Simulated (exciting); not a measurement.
# Ti L₂,₃-edge absorption of TiO2 (Anatase), all-electron BSE

Aim: the Ti L₂,₃ absorption edge of TiO2 (Anatase) with the electron–hole interaction treated explicitly, and what each term of the kernel does. The measurement to meet: electron-yield XAS at XFEL on anatase nanoparticles, reported in Direct and real-time observation of hole transport dynamics in anatase TiO2 using X-ray free-electron laser (pmc:9085873, 2022), with peak 1 at 458 eV, peak 2 at 459.6 eV, peak 3 at 460.7 eV, peak 4 at 463.1 eV and peak 5 at 465 eV.

Main program and level: exciting sodium; X-ray absorption, core-level Bethe-Salpeter equation, exchange and statically screened direct term, Tamm-Dancoff, all-electron LAPW+lo LDA, spinor conduction states.

### 1. Set-up

The structure is tetragonal, space group I4_1/amd (No. 141). Conventional cell: a = 3.784 Å, b = 3.784 Å, c = 9.515 Å, α = 90.00°, β = 90.00°, γ = 90.00°. Ti has 6 O at 1.93 to 1.98 Å nearest. Nearest to O lie 3 Ti at 1.93 to 1.98 Å. Farther neighbours and most contacts between anions are not listed.

Structure file:

```xyz
6
Lattice="-1.8921 1.8921 4.7573 1.8921 -1.8921 4.7573 1.8921 1.8921 -4.7573" Properties=species:S:1:pos:R:3 pbc="T T T"
Ti    0.0000    1.8921    2.3786
Ti    0.0000    0.0000    0.0000
O     0.0000    0.0000    7.5346
O     0.0000    1.8921    0.3987
O     0.0000    1.8921    4.3586
O     0.0000    0.0000    1.9800
```

Differences between curves are given as r.m.s. difference over r.m.s. height.

### 2. The self-consistent potential

The species files are the program's own, with muffin-tin radii set in the input.

Input file input.xml:

```
<input>
  <title>TiO2</title>
  <structure speciespath="." autormt="false" epslat="1.0e-5">
    <crystal>
      <basevect>-3.5755507997 3.5755507997 8.9899940910</basevect>
      <basevect>3.5755507997 -3.5755507997 8.9899940910</basevect>
      <basevect>3.5755507997 3.5755507997 -8.9899940910</basevect>
    </crystal>
    <species speciesfile="Ti.xml" rmt="2.055">
      <atom coord="0.7500000000 0.2500000000 0.5000000000"/>
      <atom coord="0.0000000000 0.0000000000 0.0000000000"/>
    </species>
    <species speciesfile="O.xml" rmt="1.490">
      <atom coord="0.7919000000 0.7919000000 0.0000000000"/>
      <atom coord="0.5419000000 0.0419000000 0.5000000000"/>
      <atom coord="0.9581000000 0.4581000000 0.5000000000"/>
      <atom coord="0.2081000000 0.2081000000 0.0000000000"/>
    </species>
  </structure>
  <groundstate do="fromscratch" xctype="LDA_PW" ngridk="4 4 4" rgkmax="7" gmaxvr="15" nempty="8" swidth="0.001" maxscl="100" epsengy="1e-5">
    <spin spinorb="true"/>
  </groundstate>
</input>
```

Started as:

```
$ OMP_NUM_THREADS=1 mpirun -n 8 exciting
```

The log of the run:

```text
EXCITING SODIUM started
********************************************************************************
* Ground-state run starting from atomic densities                              *
********************************************************************************
+ Starting initialization                                                      +
 Lattice vectors (cartesian) :
     -3.5755507997      3.5755507997      8.9899940910
      3.5755507997     -3.5755507997      8.9899940910
      3.5755507997      3.5755507997     -8.9899940910
 Reciprocal lattice vectors (cartesian) :
     -0.0000000000      0.8786318052      0.3494543625
      0.8786318052     -0.0000000000      0.3494543625
      0.8786318052      0.8786318052      0.0000000000
 Unit cell volume                           :     459.7326020477
 Brillouin zone volume                      :       0.5395532367
 Species :    1 (Ti)
     parameters loaded from                 :    Ti.xml
     name                                   :    titanium
     nuclear charge                         :     -22.00000000
     electronic charge                      :      22.00000000
     atomic mass                            :   87256.20311000
     muffin-tin radius                      :       2.05500000
     # of radial points in muffin-tin       :     350
     atomic positions (lattice) :
       1 :   0.00000000  0.00000000  0.00000000
       2 :   0.25000000  0.75000000  0.50000000
 Species :    2 (O)
     parameters loaded from                 :    O.xml
     name                                   :    oxygen
     nuclear charge                         :      -8.00000000
     electronic charge                      :       8.00000000
     atomic mass                            :   29165.12203000
     muffin-tin radius                      :       1.49000000
     # of radial points in muffin-tin       :     250
     atomic positions (lattice) :
       1 :   0.04190000  0.54190000  0.50000000
       2 :   0.79190000  0.79190000  0.00000000
       3 :   0.20810000  0.20810000  0.00000000
       4 :   0.45810000  0.95810000  0.50000000
 Total number of atoms per unit cell        :       6
 Spin treatment                             :    spin-polarised
 Spin-orbit coupling is included
 Global magnetic field (cartesian) :        0.00000000   0.00000000   0.00000000
 non-collinear magnetisation
 Number of Bravais lattice symmetries       :      16
 Number of crystal symmetries               :      16
 k-point grid                               :       4    4    4
 Total number of k-points                   :      13
 k-point set is reduced with crystal symmetries
 R^MT_min * |G+k|_max (rgkmax)              :       7.00000000
 Species with R^MT_min                      :       2 (O)
 Maximum |G+k| for APW functions            :       4.69798658
 Maximum |G| for potential and density      :      15.00000000
 G-vector grid sizes                        :      50    50    50
 Total number of G-vectors                  :   26251
 Maximum angular momentum used for
     APW functions                          :       8
     computing H and O matrix elements      :       8
     potential and density                  :       8
     inner part of muffin-tin               :       2
 Total nuclear charge                       :     -76.00000000
 Total electronic charge                    :      76.00000000
 Total core charge                          :      28.00000000
 Total valence charge                       :      48.00000000
 Number of empty states                     :       8
 Total number of valence states             :      66
 Maximum Hamiltonian size                   :     854
 Maximum number of plane-waves              :     812
 Total number of local-orbitals             :      42
 Exchange-correlation type                  :       3
     Perdew-Wang, Phys. Rev. B 45, 13244 (1992)
 Smearing scheme                            :    Gaussian
 Smearing width                             :       0.00100000
 Using multisecant Broyden potential mixing
+ Ending initialization                                                        +
********************************************************************************
* Groundstate module started                                                   *
********************************************************************************
 Output level for this task is set to normal
+ Self-consistent loop started                                                 +
 Density and potential initialised from atomic data
+ SCF iteration number :    1                                                  +
 Total energy                               :     -1998.92777178
 _______________________________________________________________
 Fermi energy                               :         0.04136162
 Kinetic energy                             :      2022.85965882
 Coulomb energy                             :     -3908.17136499
 Exchange energy                            :      -107.71685520
 Correlation energy                         :        -5.89921041
 No external B-field energy in total energy
 DOS at Fermi energy (states/Ha/cell)       :         0.00000000
 Electron charges :
     core                                   :        28.00000000
     core leakage                           :         0.00000188
     valence                                :        48.00000000
     interstitial                           :         8.52779614
     charge in muffin-tin spheres :
                  atom     1    Ti          :        18.81939264
                  atom     2    Ti          :        18.81939264
                  atom     3     O          :         7.45835464
                  atom     4     O          :         7.45835464
                  atom     5     O          :         7.45835464
                  atom     6     O          :         7.45835464
     total charge in muffin-tins            :        67.47220386
     total charge                           :        76.00000000
 Moments :
     interstitial                 :    -0.00000000     0.00000000     0.00000000
     moment in muffin-tin spheres :
         atom     1    Ti         :     0.00000000    -0.00000000     0.00000000
         atom     2    Ti         :     0.00000000    -0.00000000     0.00000000
         atom     3     O         :     0.00000000     0.00000000     0.00000000
         atom     4     O         :     0.00000000    -0.00000000     0.00000000
         atom     5     O         :     0.00000000     0.00000000     0.00000000
         atom     6     O         :    -0.00000000     0.00000000     0.00000000
     total moment in muffin-tins  :     0.00000000     0.00000000     0.00000000
     total moment                 :     0.00000000     0.00000000     0.00000000
 Estimated fundamental gap                  :         0.22577569
        valence-band maximum at    7      0.5000  0.5000  0.0000
     conduction-band minimum at    1      0.0000  0.0000  0.0000
[... further iterations ...]
| Convergence targets achieved. Performing final SCF iteration                 +
 Total energy                               :     -2003.66029390
 _______________________________________________________________
 Fermi energy                               :         0.14377524
 Kinetic energy                             :      2017.37342087
 Coulomb energy                             :     -3908.08557948
 Exchange energy                            :      -107.07868078
 Correlation energy                         :        -5.86945451
 No external B-field energy in total energy
 DOS at Fermi energy (states/Ha/cell)       :         0.00000000
 Electron charges :
     core                                   :        28.00000000
     core leakage                           :         0.00000192
     valence                                :        48.00000000
     interstitial                           :         9.43850746
     charge in muffin-tin spheres :
                  atom     1    Ti          :        19.60911987
                  atom     2    Ti          :        19.60911987
                  atom     3     O          :         6.83581320
                  atom     4     O          :         6.83581320
                  atom     5     O          :         6.83581320
                  atom     6     O          :         6.83581320
     total charge in muffin-tins            :        66.56149254
     total charge                           :        76.00000000
 Moments :
     interstitial                 :    -0.00000000     0.00000000    -0.00000000
     moment in muffin-tin spheres :
         atom     1    Ti         :    -0.00000000     0.00000000    -0.00000000
         atom     2    Ti         :    -0.00000000     0.00000000    -0.00000000
         atom     3     O         :     0.00000000     0.00000000    -0.00000000
         atom     4     O         :     0.00000000    -0.00000000    -0.00000000
         atom     5     O         :     0.00000000     0.00000000    -0.00000000
         atom     6     O         :    -0.00000000     0.00000000    -0.00000000
     total moment in muffin-tins  :     0.00000000     0.00000000    -0.00000000
     total moment                 :    -0.00000000     0.00000000    -0.00000000
 Estimated fundamental gap                  :         0.07510408
        valence-band maximum at    7      0.5000  0.5000  0.0000
     conduction-band minimum at    1      0.0000  0.0000  0.0000
+ Self-consistent loop stopped                                                 +
 STATE.OUT is written
********************************************************************************
* Groundstate module stopped                                                   *
********************************************************************************
 Total time spent (seconds)                 :       108.10
| EXCITING SODIUM stopped                                                      =
```

Wall time 1.8 min (8 MPI ranks of Arm Neoverse V1, shared host).

The mesh shows a gap of 2.04 eV. Core levels (Dirac, from the valence top):

```csv
atom,level,energy (eV)
Ti,1s1/2,-4848.7
Ti,2s1/2,-529.4
Ti,2p1/2,-441.7
Ti,2p3/2,-435.9
O,1s1/2,-500.1
```

### 3. A richer basis for the empty states

Each species file gets more local orbitals, built from u and its energy derivative at 0.15 Ha and u at 0.9 Ha.

input.xml is that of step 2.

Input file SPECIES.xml, added lines:

```
<lo l="L">  <!-- L = 0, 1, 2 -->
  <wf matchingOrder="0" trialEnergy="0.1500" searchE="false"/>
  <wf matchingOrder="1" trialEnergy="0.1500" searchE="false"/>
  <wf matchingOrder="0" trialEnergy="0.9000" searchE="false"/>
</lo>
```

Started as:

```
$ OMP_NUM_THREADS=1 mpirun -n 8 exciting
```

The log of the run:

```text
EXCITING SODIUM started
********************************************************************************
* Ground-state run starting from atomic densities                              *
********************************************************************************
+ Starting initialization                                                      +
[... lattice and species ...]
 Spin treatment                             :    spin-polarised
 Spin-orbit coupling is included
[...]
valence-band maximum at    7      0.5000  0.5000  0.0000
     conduction-band minimum at    1      0.0000  0.0000  0.0000
+ Self-consistent loop stopped                                                 +
 STATE.OUT is written
********************************************************************************
* Groundstate module stopped                                                   *
********************************************************************************
 Total time spent (seconds)                 :       113.21
| EXCITING SODIUM stopped                                                      =
[key lines of the parts left out:]
Total energy                               :     -2003.66337849
Fermi energy                               :         0.14443712
```

Elapsed: 1.9 min, on 8 MPI ranks.

Against the first ground state the total energy moves by -14 meV an atom and the gap by 0.00 eV.

(Continued in part 2 of 3.)

[Banner, clock and machine lines of the logs are left out without a mark of their own.]

[Logs are printed without paths, hosts, clocks, repeated set-up lines and the standing remarks that a program may print on its own settings, such as how far it seeks lower states.]

[Hosts, paths, dates, database ids (printed as entryN), source tags and the programs' standing remarks are cut or masked in the printed files.]
